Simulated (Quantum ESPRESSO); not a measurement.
# BaS under biaxial strain, [001] free, part 2 of 3

How do the gap, the valleys and the masses of BaS change in a film strained to its substrate, grown along [001]? The cell was relaxed beforehand at this level; its volume lies 4.8 % under that of the starting entry.

Quantum ESPRESSO 7.5; DFT LDA, scalar-relativistic, plane waves, GBRV ultrasoft pseudopotentials.

So far, gap (eV): step 4 (band edges, strain +0 %) 1.90; step 6 (strain -0.005) 1.87; step 8 (strain 0.005) 1.89.

## 10. Band edges, strain -1 %

Input file bands.in:

```
 &control
  verbosity = 'high'
    calculation='bands',
    prefix='x',
    outdir='./tmp',
    pseudo_dir='./pseudo',
 /
 &system
  nbnd = 16
    ibrav=0,
    nat=2,
    ntyp=2,
    ecutwfc=40.0,
    ecutrho=240.0,
    occupations='smearing',
    smearing='gaussian',
    degauss=0.001,
 /
 &electrons
  diago_full_acc = .true.
  diago_thr_init = 1.0d-9
    conv_thr=1.0d-10,
    mixing_beta=0.7,
    electron_maxstep=100,
 /
ATOMIC_SPECIES
 Ba    137.3270  Ba.upf
 S      32.0600  S.upf
CELL_PARAMETERS angstrom
     0.000000000    3.110427193    3.151387085
     3.110427193    0.000000000    3.151387085
     3.110427193    3.110427193    0.000000000
ATOMIC_POSITIONS crystal
 Ba     0.000000000   0.000000000   0.000000000
 S      0.500000000   0.500000000   0.500000000
K_POINTS crystal
 265
   0.000000000  0.500000000  0.500000000 1
   0.000000000  0.519801595  0.519801595 1
   0.019801595  0.500000000  0.519801595 1
   0.020062353  0.520062353  0.500000000 1
   0.014001842  0.514001842  0.528003684 1
  -0.014001842  0.514001842  0.500000000 1
   0.014186226  0.528188068  0.514001842 1
  -0.014186226  0.499815616  0.514001842 1
      [... 257 more points cut here ...]
```

The run is started by

```sh
$ OMP_NUM_THREADS=1 mpirun -n 4 pw.x -nk 4 -in bands.in > bands.out
```

What it wrote:

```text
[banner, memory and clock lines left out]
Program PWSCF v.7.5

     Atomic positions and unit cell read from directory:
     ./tmp/x.save/

     Message from routine setup:
     using ibrav=0 with symmetry is DISCOURAGED, use correct ibrav instead

     G-vector sticks info

     bravais-lattice index     =            0
     lattice parameter (alat)  =       8.3675  a.u.
     unit-cell volume          =     411.4987 (a.u.)^3
     number of atoms/cell      =            2
     number of atomic types    =            2
     number of electrons       =        16.00
[...]
k = 0.7400-0.0000-0.0000 (  1740 PWs)   bands (ev):

   -19.4182  -5.1544  -4.7684  -4.7398  -4.0069   5.9034   6.1644   6.2287
[...]
k = 0.7118 0.0282-0.0000 (  1740 PWs)   bands (ev):

[...]
k = 0.7118-0.0000 0.0282 (  1736 PWs)   bands (ev):

[...]
[... levels at further points cut ...]
          k = 0.0325-0.0325 0.6700 (  1748 PWs)   bands (ev):

   -19.4219  -5.1410  -4.7889  -4.7401  -3.9517   5.8150   6.1754   6.1982
     8.2110  12.4252  12.6304  13.8783  14.1125  14.2160  14.5751  15.5143

     XML data file, pseudopotentials, collected wavefunctions
```

Run time: 42 s. Hardware: 4 MPI ranks of Arm Neoverse V1, shared host; peak memory 0.22 GiB; 2.8 min of CPU time.

Principal masses from central differences at 0.008 and 0.03 1/Å; none where several bands meet, where no mass tensor could be fitted or where the gap at the point is too small for a parabola; 0.04 and 0.08 1/Å away from Γ, extrapolated to zero step, since the plane-wave count jumps with k. Band extrema:

```tsv
band	point	k1	k2	k3	valleys in the zone	degeneracy	E - E_VBM (eV)	direct gap there (eV)	m1 (m_e)	m2 (m_e)	m3 (m_e)	DOS mass of one valley (m_e)	conductivity mass (m_e)	non-parabolicity (1/eV)
conduction	X	0	0.5	0.5	2	1	1.845	1.911	0.296	0.305	1.25	0.483	0.402	-
conduction	X	0.5	0.5	0	1	1	1.854	1.925	0.298	0.298	1.27	0.482	0.399	-
valence	Γ	0	0	0	1	2	0	3.668	-	-	-	-	-	-
valence	X	0	0.5	0.5	2	1	-0.0666	1.911	0.283	0.918	4.73	1.07	0.621	-
valence	X	0.5	0.5	0	1	2	-0.0709	1.925	-	-	-	-	-	-
```

The gap is 1.845 eV, -54 meV against the first member of the series.

## 11. Cell, strain +1 %

The cell differs from the one that the last finished run ended in (a 4.428 → 4.459 Å, b 4.428 → 4.459 Å, c 4.399 → 4.488 Å, α 60.2 → 59.8°, β 60.2 → 59.8°, γ 59.6 → 60.4°).

Input file scf.in:

```
 &control
    calculation='scf',
    prefix='x',
    outdir='./tmp',
    pseudo_dir='./pseudo',
    tprnfor=.true.,
    tstress=.true.,
 /
 &system
    ibrav=0,
    nat=2,
    ntyp=2,
    ecutwfc=40.0,
    ecutrho=240.0,
    occupations='smearing',
    smearing='gaussian',
    degauss=0.001,
 /
 &electrons
    conv_thr=1.0d-10,
    mixing_beta=0.7,
    electron_maxstep=100,
 /
ATOMIC_SPECIES
 Ba    137.3270  Ba.upf
 S      32.0600  S.upf
CELL_PARAMETERS angstrom
     0.000000000    3.173264105    3.132304213
     3.173264105    0.000000000    3.132304213
     3.173264105    3.173264105    0.000000000
ATOMIC_POSITIONS crystal
 Ba     0.000000000   0.000000000   0.000000000
 S      0.500000000   0.500000000   0.500000000
K_POINTS automatic
 6 6 6 0 0 0
```

The run is started by

```sh
$ OMP_NUM_THREADS=1 mpirun -n 4 pw.x -nk 4 -in scf.in > scf.out
```

What it wrote:

```text
[banner, memory and clock lines left out]
Program PWSCF v.7.5

     Message from routine setup:
     using ibrav=0 with symmetry is DISCOURAGED, use correct ibrav instead

     G-vector sticks info

     bravais-lattice index     =            0
     lattice parameter (alat)  =       8.4259  a.u.
     unit-cell volume          =     425.6993 (a.u.)^3
     number of atoms/cell      =            2
     number of atomic types    =            2
[...]
Computing stress (Cartesian axis) and pressure

     negative rho (up, down):  9.075E-02 0.000E+00
          total   stress  (Ry/bohr**3)                   (kbar)     P=       -8.18
  -0.00008280   0.00000000  -0.00000000          -12.18        0.00       -0.00
   0.00000000  -0.00008280  -0.00000000            0.00      -12.18       -0.00
  -0.00000000  -0.00000000  -0.00000122           -0.00       -0.00       -0.18

     XML data file, charge density, pseudopotentials, collected wavefunctions
[key lines of the parts left out:]
!    total energy              =     -94.75465754 Ry
the Fermi energy is     7.4056 ev
convergence has been achieved in  10 iterations
```

It took 7.7 s on 4 MPI ranks; peak memory 0.22 GiB; 31 s of CPU time.

With a free strain of -0.30 %, built into this cell, the stress on the free axis is gone.

## 12. Band edges, strain +1 %

Input file bands.in:

```
 &control
  verbosity = 'high'
    calculation='bands',
    prefix='x',
    outdir='./tmp',
    pseudo_dir='./pseudo',
 /
 &system
  nbnd = 16
    ibrav=0,
    nat=2,
    ntyp=2,
    ecutwfc=40.0,
    ecutrho=240.0,
    occupations='smearing',
    smearing='gaussian',
    degauss=0.001,
 /
 &electrons
  diago_full_acc = .true.
  diago_thr_init = 1.0d-9
    conv_thr=1.0d-10,
    mixing_beta=0.7,
    electron_maxstep=100,
 /
ATOMIC_SPECIES
 Ba    137.3270  Ba.upf
 S      32.0600  S.upf
CELL_PARAMETERS angstrom
     0.000000000    3.173264105    3.132304213
     3.173264105    0.000000000    3.132304213
     3.173264105    3.173264105    0.000000000
ATOMIC_POSITIONS crystal
 Ba     0.000000000   0.000000000   0.000000000
 S      0.500000000   0.500000000   0.500000000
K_POINTS crystal
 265
   0.000000000  0.500000000  0.500000000 1
   0.000000000  0.520201627  0.520201627 1
   0.020201627  0.500000000  0.520201627 1
   0.019940868  0.519940868  0.500000000 1
   0.014284707  0.514284707  0.528569414 1
  -0.014284707  0.514284707  0.500000000 1
   0.014100323  0.528385030  0.514284707 1
  -0.014100323  0.500184384  0.514284707 1
      [... 257 more points cut here ...]
```

The run is started by

```sh
$ OMP_NUM_THREADS=1 mpirun -n 4 pw.x -nk 4 -in bands.in > bands.out
```

What it wrote:

```text
[banner, memory and clock lines left out]
Program PWSCF v.7.5

     Atomic positions and unit cell read from directory:
     ./tmp/x.save/

     Message from routine setup:
     using ibrav=0 with symmetry is DISCOURAGED, use correct ibrav instead

     G-vector sticks info

     bravais-lattice index     =            0
     lattice parameter (alat)  =       8.4259  a.u.
     unit-cell volume          =     425.6993 (a.u.)^3
     number of atoms/cell      =            2
     number of atomic types    =            2
     number of electrons       =        16.00
[...]
k = 0.7309 0.0000-0.0000 (  1792 PWs)   bands (ev):

   -19.8805  -5.5236  -5.1829  -5.1586  -4.2942   5.4517   5.8168   5.8744
[...]
k = 0.7026 0.0284-0.0000 (  1790 PWs)   bands (ev):

[...]
k = 0.7026 0.0000 0.0284 (  1784 PWs)   bands (ev):

[...]
[... levels at further points cut ...]
          k = 0.0328-0.0328 0.6790 (  1800 PWs)   bands (ev):

   -19.8776  -5.5343  -5.2124  -5.1778  -4.2541   5.5192   5.7726   5.7947
     7.9147  12.0306  12.0595  13.3093  13.5572  13.7163  14.0298  15.0363

     XML data file, pseudopotentials, collected wavefunctions
```

Elapsed: 43 s, on 4 MPI ranks; peak memory 0.22 GiB.

Principal masses from central differences at 0.008 and 0.03 1/Å; none where several bands meet, where no mass tensor could be fitted or where the gap at the point is too small for a parabola; 0.04 and 0.08 1/Å away from Γ, extrapolated to zero step, since the plane-wave count jumps with k. Band extrema:

```tsv
band	point	k1	k2	k3	valleys in the zone	degeneracy	E - E_VBM (eV)	direct gap there (eV)	m1 (m_e)	m2 (m_e)	m3 (m_e)	DOS mass of one valley (m_e)	conductivity mass (m_e)	non-parabolicity (1/eV)
conduction	X	0	0.5	0.5	2	1	1.901	1.992	0.303	0.312	1.27	0.493	0.412	-
conduction	X	0.5	0.5	0	1	1	1.89	2.038	0.311	0.311	1.25	0.494	0.414	-
valence	Γ	0	0	0	1	1	0	3.479	0.2	2.54	2.54	1.09	0.518	-
valence	X	0	0.5	0.5	2	1	-0.0912	1.992	0.29	0.946	6.03	1.18	0.642	-
valence	X	0.5	0.5	0	1	2	-0.1475	2.038	-	-	-	-	-	-
```

The gap is 1.890 eV, -8 meV against the first member of the series.

## 13. Cell, strain -1.5 %

The cell differs from the one that the last finished run ended in (a 4.459 → 4.420 Å, b 4.459 → 4.420 Å, c 4.488 → 4.377 Å, α 59.8 → 60.3°, β 59.8 → 60.3°, γ 60.4 → 59.3°).

scf.in, as its differences from that of step 11:

```diff
@@ -27,5 +27,5 @@
 CELL_PARAMETERS angstrom
-     0.000000000    3.173264105    3.132304213
-     3.173264105    0.000000000    3.132304213
-     3.173264105    3.173264105    0.000000000
+     0.000000000    3.094717964    3.156157803
+     3.094717964    0.000000000    3.156157803
+     3.094717964    3.094717964    0.000000000
 ATOMIC_POSITIONS crystal
```

The run is started by

```sh
$ OMP_NUM_THREADS=1 mpirun -n 4 pw.x -nk 4 -in scf.in > scf.out
```

What it wrote:

```text
[banner, memory and clock lines left out]
Program PWSCF v.7.5

     Message from routine setup:
     using ibrav=0 with symmetry is DISCOURAGED, use correct ibrav instead

     G-vector sticks info

     bravais-lattice index     =            0
     lattice parameter (alat)  =       8.3531  a.u.
     unit-cell volume          =     407.9693 (a.u.)^3
     number of atoms/cell      =            2
     number of atomic types    =            2
[...]
Computing stress (Cartesian axis) and pressure

     negative rho (up, down):  9.031E-02 0.000E+00
          total   stress  (Ry/bohr**3)                   (kbar)     P=       14.30
   0.00014554   0.00000000  -0.00000000           21.41        0.00       -0.00
   0.00000000   0.00014554  -0.00000000            0.00       21.41       -0.00
  -0.00000000   0.00000000   0.00000065           -0.00        0.00        0.10

     XML data file, charge density, pseudopotentials, collected wavefunctions
[key lines of the parts left out:]
!    total energy              =     -94.75406608 Ry
the Fermi energy is     8.0814 ev
convergence has been achieved in  10 iterations
```

The job ended after 7.3 s (4 MPI ranks; peak memory 0.22 GiB).

With a free strain of +0.46 %, built into this cell, the stress on the free axis is gone.

## 14. Band edges, strain -1.5 %

Input file bands.in:

```
 &control
  verbosity = 'high'
    calculation='bands',
    prefix='x',
    outdir='./tmp',
    pseudo_dir='./pseudo',
 /
 &system
  nbnd = 16
    ibrav=0,
    nat=2,
    ntyp=2,
    ecutwfc=40.0,
    ecutrho=240.0,
    occupations='smearing',
    smearing='gaussian',
    degauss=0.001,
 /
 &electrons
  diago_full_acc = .true.
  diago_thr_init = 1.0d-9
    conv_thr=1.0d-10,
    mixing_beta=0.7,
    electron_maxstep=100,
 /
ATOMIC_SPECIES
 Ba    137.3270  Ba.upf
 S      32.0600  S.upf
CELL_PARAMETERS angstrom
     0.000000000    3.094717964    3.156157803
     3.094717964    0.000000000    3.156157803
     3.094717964    3.094717964    0.000000000
ATOMIC_POSITIONS crystal
 Ba     0.000000000   0.000000000   0.000000000
 S      0.500000000   0.500000000   0.500000000
K_POINTS crystal
 265
   0.000000000  0.500000000  0.500000000 1
   0.000000000  0.519701586  0.519701586 1
   0.019701586  0.500000000  0.519701586 1
   0.020092725  0.520092725  0.500000000 1
   0.013931125  0.513931125  0.527862251 1
  -0.013931125  0.513931125  0.500000000 1
   0.014207702  0.528138827  0.513931125 1
  -0.014207702  0.499723424  0.513931125 1
      [... 257 more points cut here ...]
```

The run is started by

```sh
$ OMP_NUM_THREADS=1 mpirun -n 4 pw.x -nk 4 -in bands.in > bands.out
```

What it wrote:

```text
[banner, memory and clock lines left out]
Program PWSCF v.7.5

     Atomic positions and unit cell read from directory:
     ./tmp/x.save/

     Message from routine setup:
     using ibrav=0 with symmetry is DISCOURAGED, use correct ibrav instead

     G-vector sticks info

     bravais-lattice index     =            0
     lattice parameter (alat)  =       8.3531  a.u.
     unit-cell volume          =     407.9693 (a.u.)^3
     number of atoms/cell      =            2
     number of atomic types    =            2
     number of electrons       =        16.00
[...]
k = 0.7423-0.0000-0.0000 (  1736 PWs)   bands (ev):

   -19.2983  -5.0607  -4.6696  -4.6248  -3.9331   6.0238   6.2396   6.3388
[...]
k = 0.7142 0.0281-0.0000 (  1732 PWs)   bands (ev):

[...]
k = 0.7142 0.0000 0.0281 (  1738 PWs)   bands (ev):

[...]
[... levels at further points cut ...]
          k = 0.0325-0.0325 0.6678 (  1738 PWs)   bands (ev):

   -19.3041  -5.0397  -4.6806  -4.6272  -3.8727   5.8928   6.2812   6.3040
     8.2872  12.5274  12.7807  14.0251  14.2541  14.3477  14.7156  15.6378

     XML data file, pseudopotentials, collected wavefunctions
```

Run time: 42 s. Hardware: 4 MPI ranks; peak memory 0.22 GiB; 2.8 min of CPU time.

Principal masses from central differences at 0.008 and 0.03 1/Å; none where several bands meet, where no mass tensor could be fitted or where the gap at the point is too small for a parabola; 0.04 and 0.08 1/Å away from Γ, extrapolated to zero step, since the plane-wave count jumps with k. Band extrema:

```tsv
band	point	k1	k2	k3	valleys in the zone	degeneracy	E - E_VBM (eV)	direct gap there (eV)	m1 (m_e)	m2 (m_e)	m3 (m_e)	DOS mass of one valley (m_e)	conductivity mass (m_e)	non-parabolicity (1/eV)
conduction	X	0	0.5	0.5	2	1	1.816	1.872	0.292	0.305	1.24	0.481	0.4	-
conduction	X	0.5	0.5	0	1	1	1.831	1.894	0.294	0.294	1.27	0.479	0.396	-
valence	Γ	0	0	0	1	2	0	3.665	-	-	-	-	-	-
valence	X	0	0.5	0.5	2	1	-0.0557	1.872	0.277	0.924	4.46	1.04	0.61	-
valence	X	0.5	0.5	0	1	2	-0.0636	1.894	-	-	-	-	-	-
```

The gap is 1.816 eV, -82 meV against the first member of the series.

## 15. Cell, strain +1.5 %

The cell differs from the one that the last finished run ended in (a 4.420 → 4.467 Å, b 4.420 → 4.467 Å, c 4.377 → 4.510 Å, α 60.3 → 59.7°, β 60.3 → 59.7°, γ 59.3 → 60.6°).

scf.in, as its differences from that of step 13:

```diff
@@ -27,5 +27,5 @@
 CELL_PARAMETERS angstrom
-     0.000000000    3.094717964    3.156157803
-     3.094717964    0.000000000    3.156157803
-     3.094717964    3.094717964    0.000000000
+     0.000000000    3.188973334    3.127533495
+     3.188973334    0.000000000    3.127533495
+     3.188973334    3.188973334    0.000000000
 ATOMIC_POSITIONS crystal
```

The run is started by

```sh
$ OMP_NUM_THREADS=1 mpirun -n 4 pw.x -nk 4 -in scf.in > scf.out
```

What it wrote:

```text
[banner, memory and clock lines left out]
Program PWSCF v.7.5

     Message from routine setup:
     using ibrav=0 with symmetry is DISCOURAGED, use correct ibrav instead

     G-vector sticks info

     bravais-lattice index     =            0
     lattice parameter (alat)  =       8.4408  a.u.
     unit-cell volume          =     429.2698 (a.u.)^3
     number of atoms/cell      =            2
     number of atomic types    =            2
[...]
Computing stress (Cartesian axis) and pressure

     negative rho (up, down):  9.087E-02 0.000E+00
          total   stress  (Ry/bohr**3)                   (kbar)     P=      -11.78
  -0.00011958  -0.00000000   0.00000000          -17.59       -0.00        0.00
  -0.00000000  -0.00011958   0.00000000           -0.00      -17.59        0.00
   0.00000000   0.00000000  -0.00000116            0.00        0.00       -0.17

     XML data file, charge density, pseudopotentials, collected wavefunctions
[key lines of the parts left out:]
!    total energy              =     -94.75424523 Ry
the Fermi energy is     7.2740 ev
convergence has been achieved in  10 iterations
```

The job ended after 7.8 s (4 MPI ranks; peak memory 0.22 GiB).

With a free strain of -0.46 %, built into this cell, the stress on the free axis is gone.

## 16. Band edges, strain +1.5 %

Input file bands.in:

```
 &control
  verbosity = 'high'
    calculation='bands',
    prefix='x',
    outdir='./tmp',
    pseudo_dir='./pseudo',
 /
 &system
  nbnd = 16
    ibrav=0,
    nat=2,
    ntyp=2,
    ecutwfc=40.0,
    ecutrho=240.0,
    occupations='smearing',
    smearing='gaussian',
    degauss=0.001,
 /
 &electrons
  diago_full_acc = .true.
  diago_thr_init = 1.0d-9
    conv_thr=1.0d-10,
    mixing_beta=0.7,
    electron_maxstep=100,
 /
ATOMIC_SPECIES
 Ba    137.3270  Ba.upf
 S      32.0600  S.upf
CELL_PARAMETERS angstrom
     0.000000000    3.188973334    3.127533495
     3.188973334    0.000000000    3.127533495
     3.188973334    3.188973334    0.000000000
ATOMIC_POSITIONS crystal
 Ba     0.000000000   0.000000000   0.000000000
 S      0.500000000   0.500000000   0.500000000
K_POINTS crystal
 265
   0.000000000  0.500000000  0.500000000 1
   0.000000000  0.520301635  0.520301635 1
   0.020301635  0.500000000  0.520301635 1
   0.019910497  0.519910497  0.500000000 1
   0.014355424  0.514355424  0.528710847 1
  -0.014355424  0.514355424  0.500000000 1
   0.014078847  0.528434271  0.514355424 1
  -0.014078847  0.500276576  0.514355424 1
      [... 257 more points cut here ...]
```

The run is started by

```sh
$ OMP_NUM_THREADS=1 mpirun -n 4 pw.x -nk 4 -in bands.in > bands.out
```

What it wrote:

```text
[banner, memory and clock lines left out]
Program PWSCF v.7.5

     Atomic positions and unit cell read from directory:
     ./tmp/x.save/

     Message from routine setup:
     using ibrav=0 with symmetry is DISCOURAGED, use correct ibrav instead

     G-vector sticks info

     bravais-lattice index     =            0
     lattice parameter (alat)  =       8.4408  a.u.
     unit-cell volume          =     429.2698 (a.u.)^3
     number of atoms/cell      =            2
     number of atomic types    =            2
     number of electrons       =        16.00
[...]
k = 0.7288-0.0000-0.0000 (  1818 PWs)   bands (ev):

   -19.9918  -5.6144  -5.2897  -5.2546  -4.3642   5.3457   5.7204   5.8046
[...]
k = 0.7003 0.0284-0.0000 (  1806 PWs)   bands (ev):

[...]
k = 0.7003 0.0000 0.0284 (  1816 PWs)   bands (ev):

[...]
[... levels at further points cut ...]
          k = 0.0328-0.0328 0.6813 (  1826 PWs)   bands (ev):

   -19.9877  -5.6297  -5.3156  -5.2839  -4.3266   5.4488   5.6766   5.6985
     7.8426  11.9241  11.9354  13.1717  13.4213  13.5979  13.8977  14.9210

     XML data file, pseudopotentials, collected wavefunctions
```

The job ended after 44 s (4 MPI ranks; peak memory 0.22 GiB).

Principal masses from central differences at 0.008 and 0.03 1/Å; none where several bands meet, where no mass tensor could be fitted or where the gap at the point is too small for a parabola; 0.04 and 0.08 1/Å away from Γ, extrapolated to zero step, since the plane-wave count jumps with k. Band extrema:

```tsv
band	point	k1	k2	k3	valleys in the zone	degeneracy	E - E_VBM (eV)	direct gap there (eV)	m1 (m_e)	m2 (m_e)	m3 (m_e)	DOS mass of one valley (m_e)	conductivity mass (m_e)	non-parabolicity (1/eV)
conduction	X	0	0.5	0.5	2	1	1.903	1.996	0.302	0.316	1.27	0.496	0.414	-
conduction	X	0.5	0.5	0	1	1	1.886	2.063	0.314	0.314	1.25	0.497	0.418	-
valence	Γ	0	0	0	1	1	0	3.412	0.199	2.58	2.58	1.1	0.517	-
valence	X	0	0.5	0.5	2	1	-0.0938	1.996	0.287	0.967	6.43	1.21	0.642	-
valence	X	0.5	0.5	0	1	2	-0.1771	2.063	-	-	-	-	-	-
```

The gap is 1.886 eV, -12 meV against the first member of the series.

(Part 2 of 3 ends here.)

[Launcher and loader lines and one remark on files are left out of these logs.]

[Logs are printed without paths, hosts, clocks, repeated set-up lines and the standing remarks that a program may print on its own settings, such as how far it seeks lower states.]

[Hosts, paths, dates, database ids (printed as entryN), source tags and the programs' standing remarks are cut or masked in the printed files.]
